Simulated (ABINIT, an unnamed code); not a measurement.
Below: the vibrational modes at Γ of NbC (Niobocarbide), space group Fm-3m.

Method: DFT PBE, scalar-relativistic, plane waves, PseudoDojo norm-conserving pseudopotentials (unnamed code). Run with cutoff 1006.82 eV, 10×10×10 k-mesh, Gaussian occupations, smearing width 0.27211 eV, 2×2×2 q-mesh. The program's warnings: cutoff below recommended.

No LO-TO term; unit eigenvectors of the mass-weighted matrix. Modes at Γ, with each element's share of the kinetic energy:

| mode | frequency (cm⁻¹) | symmetry | Nb % | C % |
| --- | --- | --- | --- | --- |
| 1 | 0.0 | T1u | 89 | 11 |
| 2 | 0.0 | T1u | 89 | 11 |
| 3 | 0.0 | T1u | 89 | 11 |
| 4 | 518.0 | T1u | 11 | 89 |
| 5 | 518.0 | T1u | 11 | 89 |
| 6 | 518.0 | T1u | 11 | 89 |

Displacements in mode 4 (518.0 cm⁻¹), the largest set to 1:
```
Nb1  0.00 -0.13 -0.03
C2   0.00  1.00  0.22
```

Question: What are the main numbers here, and why do they look so?

The highest mode in this list at Γ, 518.0 cm⁻¹, is mostly motion of C (89 % of the kinetic energy). 2 atoms give 6 modes, of which three are translations at zero and 3 are optical. In the optical mode the centre of mass rests, so C takes the share M(Nb)/(M(C) + M(Nb)) = 89 % of the kinetic energy.

Measured cost: 78 s on 4 threads of Intel Xeon 6975P-C (Granite Rapids), shared host (unnamed code, DFPT phonons and electron-phonon coupling, PBE, NbC, 2 atoms, k-mesh 10×10×10, cutoff 1006.8 eV, q-mesh 2×2×2).

[Host names and launcher messages were left out of these logs when they were recorded.]

[Logs are printed without paths, hosts, clocks, repeated set-up lines and the standing remarks that a program may print on its own settings, such as how far it seeks lower states.]

[Hosts, paths, dates, database ids (printed as entryN), source tags and the programs' standing remarks are cut or masked in the printed files.]
